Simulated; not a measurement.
# Cost against accuracy in the optics of MgVOF2 (model structure)

Aim: to see which settings the spectrum of MgVOF2 (model structure) depends on, and what each costs. The cell was made here by substitution or stacking, whether or not such a phase is known.

Method: DFT, PBE, plane-wave PAW, default files, scalar-relativistic, independent-particle optical response without local fields.

## Step 1: The structure

The cell holds 5 atoms: 1 V, 1 Mg, 2 F and 1 O. Its edges and angles: a = 3.698 Å, b = 3.360 Å, c = 29.432 Å, α = 90.0°, β = 90.0°, γ = 90.0°. All Cl replaced by F in a single layer of MgVCl2O. Vacuum lies along c. The height across the vacuum is the one that the program set for its solve, not the one typed.

## Step 2: Relaxation

Spectra hang on bond lengths, so the cell is first brought to its minimum.

This step: DFT, PBE, plane-wave PAW, default files, scalar-relativistic, relaxation.

Input file input.yaml:

```yaml
crystal:
  lattice:
    - [3.69796008, 0.0, 0.0]
    - [0.0, 3.3597206, 0.0]
    - [0.0, 0.0, 19.28850829]
  atoms:
    - { symbol: V, position: [0.50041859, 0.0, 0.501351], spin: 2.0 }
    - { symbol: Mg, position: [0.00203253, 0.5, 0.495505] }
    - { symbol: F, position: [0.49498188, 0.5, 0.5730026] }
    - { symbol: F, position: [0.49992749, 0.5, 0.4269974] }
    - { symbol: O, position: [0.0, 0.0, 0.49838475] }
  periodic: [true, true, false]
magnetization:
  spin_polarized: true
kpoints:
  mp_grid: { grid: [7, 8, 1] }
scf:
  occupations: { method: fermi_dirac, width: 0.05 }
hamiltonian:
  xc: pbe
  pseudopotentials: { kind: paw }
output:
  forces: true
  stress: true
relax:
  f_tol: 0.02
  max_steps: 50
  cell: {}
```

On the command line:

```console
$ dft run input.yaml --threads 4 --pin off --max-ram 8192MiB --backend cpu --events-out ev --progress --plain --runs-dir out
```

Numbers of over 12 decimals in the logs are rounded to 6 here.

The program printed:

```text
[...]
cell:  # Å, volume = 399.6263 Å³
    - [3.399240, 0.0, 0]
    - [0.0, 3.994348, 0.0]
    - [0, 0.0, 29.432445]
  atoms:
    - { symbol: V, position: [0.499425, 0.0, 0.362546] }
    - { symbol: Mg, position: [-0.000447745, 0.500000, 0.303529] }
    - { symbol: F, position: [0.499328, 0.500000, 0.364854] }
    - { symbol: F, position: [0.499633, 0.500000, 0.273291] }
    - { symbol: O, position: [-0.000577293, 0.0, 0.331033] }
[key lines of the parts left out:]
SCF converged after 8 iterations
Magnetization: 3.0000 μB (23.0000 up, 20.0000 down)
Free energy (F): -7024.338304 eV
Fermi energy:    -3.583899 eV
P = ½ c Tr σ = 0.0032 N/m
```

Wall time 3.5 min (4 threads of Intel Xeon 6975P-C (Granite Rapids), shared host); peak memory 1 GiB.

With the open boundary the program solves in a cell lengthened to 29.4 Å along the normal; volumes below are of that cell.

The steps of the relaxation (22 of 29):

```tsv
step	energy less that of the first step (eV)	largest force component (eV/Å)	volume (Å³)
1	0.0000	1.2852	365.67
2	-1.6856	0.4261	400.88
4	-2.2654	0.1965	442.47
5	-2.2727	0.2322	444.58
6	-2.3449	0.3866	450.50
8	-2.6560	0.2680	424.40
9	-2.7630	0.7656	409.80
10	-2.9826	0.4807	392.86
12	-3.1424	0.1972	375.95
13	-3.1449	0.3407	379.99
14	-3.1695	0.0578	379.46
16	-3.1861	0.2422	391.52
17	-3.1750	0.1769	397.84
18	-3.2079	0.0382	388.33
20*	-3.3275	0.0187	389.06
21	-3.3601	0.0362	395.07
22	-3.3620	0.0735	399.01
24	-3.3627	0.0148	399.82
25	-3.3634	0.0126	399.12
26*	-3.3725	0.0126	399.12
28	-3.3725	0.0046	399.63
29*	-3.3728	0.0046	399.63
```

Relaxation steps marked * repeat the geometry before them on a plane-wave basis chosen anew for their cell, so energy and pressure can jump there. Other such steps can lie between the rows shown. Relaxation step 17 was tried and not accepted.

The run keeps the 2 symmetry operations that it works with, so distortions that break them were not tested.

```tsv
cell as run	before	after	change
a (Å)	3.698	3.399	-8.1 %
b (Å)	3.360	3.994	+18.9 %
```

The atoms that moved most (Å, along periodic axes as changes of fractional coordinates times the final cell, across vacuum about the mean position):

```tsv
atom	dx	dy	dz	length
V1	-0.003	0.000	1.000	1.000
Mg2	-0.008	0.000	-0.624	0.624
F3	0.015	0.000	-0.314	0.314
F4	-0.001	0.000	-0.193	0.193
O5	-0.002	0.000	0.130	0.130
```

The relaxation ends with a largest force component of 0.0046 eV/Å.

## Step 3: Spectrum

The spectrum is a sum over vertical transitions between filled and empty bands at the fixed density, so many empty bands are needed.

This step: DFT, PBE, plane-wave PAW, default files, scalar-relativistic, independent-particle optical response without local fields.

Input file input.yaml:

```yaml
crystal:
  lattice:
    - [3.3992398194, 0.0, 0.0]
    - [0.0, 3.9943476858, 0.0]
    - [0.0, 0.0, 29.4324450212]
  atoms:
    - { symbol: V, position: [0.4994248713, 0.0, 0.362545738], spin: 2.0 }
    - { symbol: Mg, position: [-0.0004477451, 0.5, 0.303529313] }
    - { symbol: F, position: [0.4993281226, 0.5, 0.3648537318] }
    - { symbol: F, position: [0.4996325338, 0.5, 0.2732908115] }
    - { symbol: O, position: [-0.0005772926, 0.0, 0.3310326539] }
  periodic: [true, true, false]
magnetization:
  spin_polarized: true
kpoints:
  mp_grid: { grid: [10, 9, 1] }
scf:
  occupations: { method: fermi_dirac, width: 0.1 }
hamiltonian:
  xc: pbe
  pseudopotentials: { kind: paw }
output:
  optics:
    e_range: [0, 20]
    de: 0.05
    sigma: 0.1
    drude_damping: 0.05
    nscf_kmesh: { grid: [14, 12, 1] }
    bands: { spectra_wanted_up_to: 20 }
```

The program printed:

```text
[...]
Crystal: 5 atoms, lattice volume = 399.626 Å³
Basis set: ecut = 420 eV, 7869 PW (Γ)
Bands: 28, of which v1, the nominal top of the filled ones, is band 22 counted from 1 (21 counted from 0)
[...]
k-points: 30 of 90 (time reversal used)
[...]
SCF 1 converged in 14 iterations: F = -7024.367420 eV  dr2 = 1.55e-12
[...]
SCF converged after 14 iterations
Magnetization: 2.9998 μB (22.9999 up, 20.0001 down)
[...]
Free energy (F): -7024.367420 eV
[...]
Fermi energy:    -3.628152 eV
[...]
(head of the table of spectra)
# intraband_term = drude
# n_periodic_directions = 2
# eps1_interband_at_0(xx yy zz xy xz yz) = 27.215719 2.736938 1.422729 -0.000000 0.000065 0.000000
# eps1_interband_at_0_completed(xx yy zz) = 27.227570 2.749037 1.435579
# k_sum = mesh_cells
# eps2_relative_error = 0.0006
# drude_weight_relative_error = 0.0073
# eps1_interband_at_0_relative_error = 0.0043
# f_sum_interband_n_eff(xx yy zz) = 20.391916 20.488520 20.049050
# f_sum_interband_n_eff_momentum_only(xx yy zz) = 15.185534 15.244088 14.891976
# fermi_ev = -3.628124
# fermi_mp_grid = 14 12 1
# fermi_mp_shift = 0 0 0
# occupation_method = fermi_dirac
# smearing_width_ev = 1e-1
# drude_damping_ev = 5e-2
# drude_plasma_energy_squared_ev2(xx yy zz xy xz yz) = 1.307569 0.303193 0.000000 -0.000000 0.000000 0.000000
# drude_plasma_energy_ev(xx yy zz) = 1.143490 0.550630 0.000000
# f_sum_intraband_n_eff(xx yy zz) = 0.378969 0.087874 0.000000
# f_sum_n_eff(xx yy zz) = 20.770885 20.576394 20.049050 of n_electrons = 43.000000
```

The job ended after 8.2 min (4 threads; peak memory 5.1 GiB; 24 min of CPU time).

Numbers from this step:

* magnetization: 3.000 μB
* absolute magnetization: 3.096 μB
* site moments: 1.923, 0.001011, 0.02903, 0.005848, -0.02496 μB
* strongest absorbance peak: 7.051 eV
* peak absorbance: 8.203 %
* bands summed: 170
* spectra valid up to: 30.99 eV
* program's estimate of the k-sum error in Im epsilon: 0.06 %
* electrons in the f-sum: 20.77

The absorbance of the free sheet has structure finer than the step of the table below, so its rows give means over 1 eV, whole bins alone (the curve runs from 0.3 to 20 eV). Peaks (eV: height): E ∥ x 2.5: 4.55, 6.6: 8.03, 7.0: 8.20, 9.2: 4.16, 15.3: 5.98, 17.0: 5.18, 19.7: 4.73; E ∥ y 7.7: 3.74, 9.2: 7.69, 10.4: 9.45, 16.1: 5.94, 19.7: 5.04.

Table of absorbance of the free sheet by photon energy; means over each step:

```tsv
photon energy (eV)	E ∥ x (%)	E ∥ y (%)
1	1.05	0.237
2	1.55	0.321
3	1.38	0.245
4	0.390	0.331
5	0.374	0.688
6	2.19	1.28
7	7.00	2.52
8	5.01	3.01
9	3.48	5.48
10	3.49	6.84
11	3.19	5.76
12	3.03	4.80
13	3.56	4.15
14	4.42	4.46
15	5.30	5.03
16	4.48	5.38
17	4.69	4.85
18	3.72	4.18
19	4.15	4.12
```

## Step 4: Settings drawn wide

A setting or two is moved away from the usual value to see whether the spectrum cares.

input.yaml, as its differences from that of step 3:

```diff
@@ -17,3 +17,3 @@
 scf:
-  occupations: { method: fermi_dirac, width: 0.1 }
+  occupations: { method: tetrahedron_uncorrected }
 hamiltonian:
```

The program printed:

```text
[...]
Crystal: 5 atoms, lattice volume = 399.626 Å³
Basis set: ecut = 420 eV, 7869 PW (Γ)
Bands: 28, of which v1, the nominal top of the filled ones, is band 22 counted from 1 (21 counted from 0)
[...]
k-points: 30 of 90 (time reversal used)
[...]
SCF 1 converged in 22 iterations: F = -7024.326450 eV  dr2 = 1.37e-13
[...]
SCF converged after 22 iterations
[...]
Magnetization: 3.0000 μB (23.0000 up, 20.0000 down)
[...]
Free energy (F): -7024.326450 eV
[...]
Fermi energy:    -3.641416 eV
[...]
(head of the table of spectra)
# intraband_term = absent (no smearing gave the fillings)
# f_sum_interband_n_eff(xx yy zz) = 19.620902 19.595551 19.157036
# f_sum_interband_n_eff_momentum_only(xx yy zz) = 14.756071 14.704248 14.366737
# n_electrons = 43.000000
# n_bands = 153
# n_bands_set_by = photon_energy
# valid_up_to_ev = 28.690780
# evaluated_top_ev = 108.950000
# all_electron_strengths = true
# band_completion = not_completed (unsmeared_fillings)
```

Elapsed: 2.6 min, on 4 threads; peak memory 3.7 GiB.

Numbers from this step:

| Quantity | Value |
| --- | --- |
| site moments | 1.923, 9.51e-4, 0.02864, 0.005807, -0.02463 μB |

## Step 5: Uniaxial strain, x +6.0 %

Deforming the cell changes overlaps and with them gaps and oscillator strengths.

input.yaml, as its differences from that of step 4:

```diff
@@ -2,3 +2,3 @@
   lattice:
-    - [3.3992398194, 0.0, 0.0]
+    - [3.6031942085, 0.0, 0.0]
     - [0.0, 3.9943476858, 0.0]
@@ -17,3 +17,3 @@
 scf:
-  occupations: { method: tetrahedron_uncorrected }
+  occupations: { method: fermi_dirac, width: 0.1 }
 hamiltonian:
```

The program printed:

```text
[...]
Crystal: 5 atoms, lattice volume = 423.604 Å³
Basis set: ecut = 420 eV, 8203 PW (Γ)
Bands: 28, of which v1, the nominal top of the filled ones, is band 22 counted from 1 (21 counted from 0)
[...]
k-points: 30 of 90 (time reversal used)
[...]
SCF 1 converged in 15 iterations: F = -7024.192977 eV  dr2 = 3.95e-13
[...]
SCF converged after 15 iterations
Magnetization: 2.9999 μB (23.0000 up, 20.0000 down)
[...]
Free energy (F): -7024.192977 eV
[...]
Fermi energy:    -3.827389 eV
[...]
(head of the table of spectra)
# intraband_term = drude
# n_periodic_directions = 2
[...]
# eps1_interband_at_0_completed(xx yy zz) = 25.959550 3.377927 1.417701
# k_sum = mesh_cells
# eps2_relative_error = 0.0030
# drude_weight_relative_error = 0.0086
# eps1_interband_at_0_relative_error = 0.0100
# f_sum_interband_n_eff(xx yy zz) = 20.111019 20.273389 19.781988
# f_sum_interband_n_eff_momentum_only(xx yy zz) = 15.076956 15.154138 14.784719
# fermi_ev = -3.827471
# fermi_mp_grid = 14 12 1
# fermi_mp_shift = 0 0 0
# occupation_method = fermi_dirac
# smearing_width_ev = 1e-1
# drude_damping_ev = 5e-2
[...]
# drude_plasma_energy_ev(xx yy zz) = 1.063298 0.625547 0.000000
# f_sum_intraband_n_eff(xx yy zz) = 0.347340 0.120217 0.000000
# f_sum_n_eff(xx yy zz) = 20.458359 20.393606 19.781988 of n_electrons = 43.000000
```

It took 6.8 min on 4 threads; peak memory 5.4 GiB; 23 min of CPU time.

Numbers from this step:

```
absolute magnetization                              : 3.114 μB
site moments                                        : 2.012, 9.06e-4, 0.02474, 0.006788, -0.03484 μB
strongest absorbance peak                           : 6.169 eV
peak absorbance                                     : 8.736 %
bands summed                                        : 176
spectra valid up to                                 : 31.10 eV
program's estimate of the k-sum error in Im epsilon : 0.3 %
electrons in the f-sum                              : 20.46
```

The atoms keep their fractional positions in the strained cell; they aren't relaxed.

The absorbance of the free sheet, E ∥ x has structure finer than the step of the table below, so its rows give means over 0.5 eV, whole bins alone (the curve runs from 0.3 to 20 eV). Peaks (eV: height): base run 2.55: 4.55, 6.60: 8.03, 7.05: 8.20, 9.25: 4.16, 15.30: 5.98, 17.00: 5.18, 19.70: 4.73; uniaxial strain, x +6.0 % 2.35: 3.76, 6.15: 8.69, 6.90: 7.03, 14.80: 5.34.

The runs together, line E ∥ x. The absorbance of the free sheet, E ∥ x by photon energy; means over each step:

```tsv
photon energy (eV)	base run (%)	uniaxial strain, x +6.0 % (%)
1.0	0.797	0.190
1.5	0.412	0.197
2.0	1.22	1.87
2.5	3.30	2.23
3.0	0.870	0.438
3.5	0.472	0.286
4.0	0.386	0.242
4.5	0.320	0.380
5.0	0.333	0.462
5.5	0.456	1.70
6.0	1.67	6.36
6.5	6.23	5.14
7.0	7.17	6.26
7.5	5.73	5.43
8.0	4.98	3.05
8.5	4.01	3.01
9.0	3.42	2.98
9.5	3.88	3.18
10.0	3.54	3.44
10.5	2.95	3.17
11.0	3.33	2.90
11.5	3.01	2.92
12.0	3.06	3.26
12.5	3.16	3.56
13.0	3.56	4.11
13.5	4.05	4.43
14.0	4.47	4.99
14.5	4.76	4.80
15.0	5.19	4.91
15.5	5.64	4.68
16.0	4.22	3.94
16.5	4.22	3.75
17.0	4.91	3.80
17.5	4.27	3.84
18.0	3.60	3.77
18.5	3.83	4.08
19.0	4.21	3.32
19.5	4.38	3.23
```

The strongest peak, at 7.05 eV before, now lies at 6.17 eV, at about the same cost.

## Step 6: Another setting tried

In this try the input is made faulty on purpose, to show what that does.

input.yaml, as its differences from that of step 5:

```diff
@@ -2,3 +2,3 @@
   lattice:
-    - [3.6031942085, 0.0, 0.0]
+    - [3.3992398194, 0.0, 0.0]
     - [0.0, 3.9943476858, 0.0]
@@ -15,5 +15,6 @@
 kpoints:
-  mp_grid: { grid: [10, 9, 1] }
+  mp_grid: { grid: [1, 1, 1] }
 scf:
   occupations: { method: fermi_dirac, width: 0.1 }
+  max_iter: 75
 hamiltonian:
```

The program printed:

```text
Engine: dft, x86_64-unknown-linux-gnu
Pseudopotentials: kind: paw
Pseudopotential: V, paw, valence charge 13, recommended cutoff 420 eV (normal), V.paw
Pseudopotential: Mg, paw, valence charge 10, recommended cutoff 420 eV (normal), Mg.paw
Pseudopotential: F, paw, valence charge 7, recommended cutoff 420 eV (normal), F.paw
Pseudopotential: O, paw, valence charge 6, recommended cutoff 420 eV (normal), O.paw
Functional definition: PBE
  parameter kappa = 0.804
  parameter beta = 0.066725
  exchange = pbe_x(kappa = kappa, mu = beta*pi^2/3)
  correlation = pbe_c(beta = beta)
Crystal: 5 atoms, lattice volume = 399.626 Å³
Basis set: ecut = 420 eV, 7869 PW (Γ)
Bands: 28, of which v1, the nominal top of the filled ones, is band 22 counted from 1 (21 counted from 0)
Symmetry: 2 space group operations
Space group: Pm (ITA 6), of the structure as read, at distance tolerance 7.4e-5 Å
Magnetic group: BNS 6.18 (UNI 25), of the structure as read, at distance tolerance 7.4e-5 Å
k-points: 1
Non-local potential: V, projectors of the file, l = 0: 3, l = 1: 2, l = 2: 3, l = 3: 1
Non-local potential: Mg, projectors of the file, l = 0: 3, l = 1: 2, l = 2: 1
Non-local potential: F, projectors of the file, l = 0: 2, l = 1: 2, l = 2: 1
Non-local potential: O, projectors of the file, l = 0: 2, l = 1: 2, l = 2: 1
PAW form: soft (Blöchl's): semilocal exchange-correlation on the pseudo side does not see the compensation charge
PAW one-centre angular grid: V, 590 points (default); XC on 64 Gauss nodes
PAW one-centre angular grid: Mg, 110 points (default); XC on 64 Gauss nodes
PAW one-centre angular grid: F, 110 points (default); XC on 64 Gauss nodes
PAW one-centre angular grid: O, 110 points (default); XC on 64 Gauss nodes
Initial density: superposition of atomic densities (neutral atoms: chi_scale 0, normalization atom)
Starting moments: Σ|m| = 2 μB on 1 of 5 sites
Initial wavefunctions: pseudopotential atomic-orbital guess
Functional: x = pbe(κ = 0.804, μ = 0.219515), c = pbe(β = 0.066725)
SCF iter   1: F=—  HF=-7026.361702 eV  |F-HF|=—  |Δ(HF+E_count)|=         —  Δρ=3.24e-2 (↑3.24e-2 ↓3.06e-2)  dr2=1.31e1  dr2_m=6.16e-1  M=2.947 μB ∫|m|=3.003 μB  β_m=0.30  ethr=3.10e-3  ⟨swp⟩=8.5  Hψ=289  notcnv=0
Mixer restart at iter 1: flushing history
preconditioner: auto → Resta (q_TF=auto, 1.882 Å⁻¹)  ε∞=1.8  [insulator: Δε(μ)=0.754 eV  Ē_g=9.570 eV  σ=0.100 eV  W_gap=0.95  n_scr=40 (ndim 8)  ℏωp=8.5 eV  f_vac=0.784  D(μ)=0.56/eV (n_scr^D=4)  ε∞_Penn≈1.8  vacuum switching on, ρ_ref=6.6e-3 e/Å³]
spin=Collinear: Resta preconditioning applied to the charge; magnetization (m = ρ↑ − ρ↓) channel mixes plain (no charge-response kernel on spin).
[...]
SCF iter  13: F=—  HF=-7023.125199 eV  |F-HF|=—  |Δ(HF+E_count)|=   5.41e-9  Δρ=8.54e-7 (↑8.54e-7 ↓8.39e-7)  dr2=1.04e-8  dr2_m=2.79e-10  M=2.999 μB ∫|m|=3.140 μB  β_m=0.58  ethr=2.27e-11  ⟨swp⟩=3.0  Hψ=94  notcnv=0
SCF iter  14: F=—  HF=-7023.125199 eV  |F-HF|=—  |Δ(HF+E_count)|=   2.07e-9  Δρ=2.34e-7 (↑2.34e-7 ↓1.16e-7)  dr2=2.67e-10  dr2_m=5.76e-11  M=2.999 μB ∫|m|=3.140 μB  β_m=0.69  ethr=2.27e-11  ⟨swp⟩=3.0  Hψ=92  notcnv=0
SCF iter  15: F=—  HF=-7023.125199 eV  |F-HF|=—  |Δ(HF+E_count)|=  2.46e-11  Δρ=5.45e-8 (↑4.00e-8 ↓5.45e-8)  dr2=1.28e-11  dr2_m=3.64e-12  M=2.999 μB ∫|m|=3.140 μB  β_m=0.70  ethr=1.00e-12  ⟨swp⟩=3.0  Hψ=97  notcnv=0
SCF iter  16: F=-7023.125199 eV  HF=-7023.125199 eV  |F-HF|=7.28e-12  |Δ(HF+E_count)|=  1.27e-11  Δρ=2.07e-8 (↑1.57e-8 ↓2.07e-8)  dr2=2.22e-12  dr2_m=4.03e-13  M=2.999 μB ∫|m|=3.140 μB  ethr=1.00e-12  ⟨swp⟩=5.5  Hψ=240  notcnv=0
SCF 1 converged in 16 iterations: F = -7023.125199 eV  dr2 = 2.22e-12
[...]
NSCF: frozen V_eff on 56 k-points
WARN: the run was ended behind the SCF: a stop after 41 completed k-points of the optical sum inside the mesh's cells. The result of record stands; what else was asked for is given out only as far as it was finished by then, or is formed of that. The run will not end as completed
SCF converged after 16 iterations
Magnetization: 2.9986 μB (22.9993 up, 20.0007 down)
Absolute magnetization: 3.1419 μB (∫|ρ↑−ρ↓|, with the PAW one-centre terms)
Spin contamination: 0.0099 ħ² per cell (⟨S²⟩ above its minimum at these occupations)
Per-site moments (μB) at R_I (Å): [(1.882923, 0.798691), (0.000968124, 0.791298), (-0.00247214, 0.824311), (0.00717262, 0.791298), (-0.024727, 0.798691)]
Free energy (F): -7023.125199 eV
Harris-Foulkes:  -7023.125199 eV  (|F-HF|=7.28e-12)
Internal energy: -7023.123686 eV  (E = F + TS)
E sigma→0 (E₀):  -7023.124443 eV
Entropy (-TS):   -0.001513 eV (-0.303 meV/atom)
Fermi energy:    -3.997666 eV
--- Per-component energies (eV) ---
  E_band       = -1203.793278
  E_kinetic    = 1003.967708
  E_local      = -79603.195491  (includes V_loc(G=0)·N_el)
  E_nonlocal   = 249.345963
  E_hartree    = 39022.719542
  E_xc         = -391.515288
  E_vxc        = -499.529814  (∫ρ·V_xc dr)
  E_paw        = -1968.980364  (= ΣΔE_a)
  E_vpaw       = -399.827680  (= ΣTr[D̂ρ^β])
  E_aug_tail   = 0.006880  (compensation charges beyond the density's cutoff)
  E_ewald      = 34664.527363
  E_smearing   = -0.001513  (= −TS)
  E_closure    = 0.000000  (closes the sum)
  Σ components = -7023.125199   (vs F -7023.125199, Δ=0.00e0)
--- Band table (eV) ---
  k-point 0 ↑: bands = [... 18 lower, -9.6370, -9.2208, -5.2289, -4.9183, -4.7122, -3.1371, -2.6584, -2.2974, ... 2 higher]
  k-point 0 ↓: bands = [... 18 lower, -9.6045, -9.1146, -3.2724, -2.2055, -2.1706, -1.9198, -1.5567, -1.1811, ... 2 higher]
  the weakly bound empty levels are not read free of the cell's end (no_gap_told)
Error: SIGTERM received: cancelled by the caller after 41 completed k-points of the optical sum inside the mesh's cells, in an analysis behind the self-consistent cycle: that cycle's result was reported, and what else the deck asks for behind it is given out only as far as it was finished by then, or is formed of that: a new run makes the rest, from the state that this one saved, where it saved one
```

It took 5 min on 4 threads; peak memory 4.9 GiB.

In the SCF lines HF is the Harris–Foulkes energy and dr2 the Hartree energy of the density residual, in eV; the loop may stop once dr2 is under the threshold and the program's other checks hold. Hψ counts applications of the Hamiltonian.

The run was cut off at the time limit after its SCF cycle had converged; no result of it is taken.

The program's message: “Error: SIGTERM received: cancelled by the caller after 41 completed k-points of the optical sum inside the mesh's cells, in an analysis behind the self-consistent cycle: that cycle's result was report …”

The fault put into the input: one k-point for a small cell (kpoints.mp_grid.grid = [1, 1, 1]).

The base run's input doesn't have this fault.

(Continued in part 2 of 2.)

[Logs are printed without paths, hosts, clocks, repeated set-up lines and the standing remarks that a program may print on its own settings, such as how far it seeks lower states.]

[Hosts, paths, dates, database ids (printed as entryN), source tags and the programs' standing remarks are cut or masked in the printed files.]
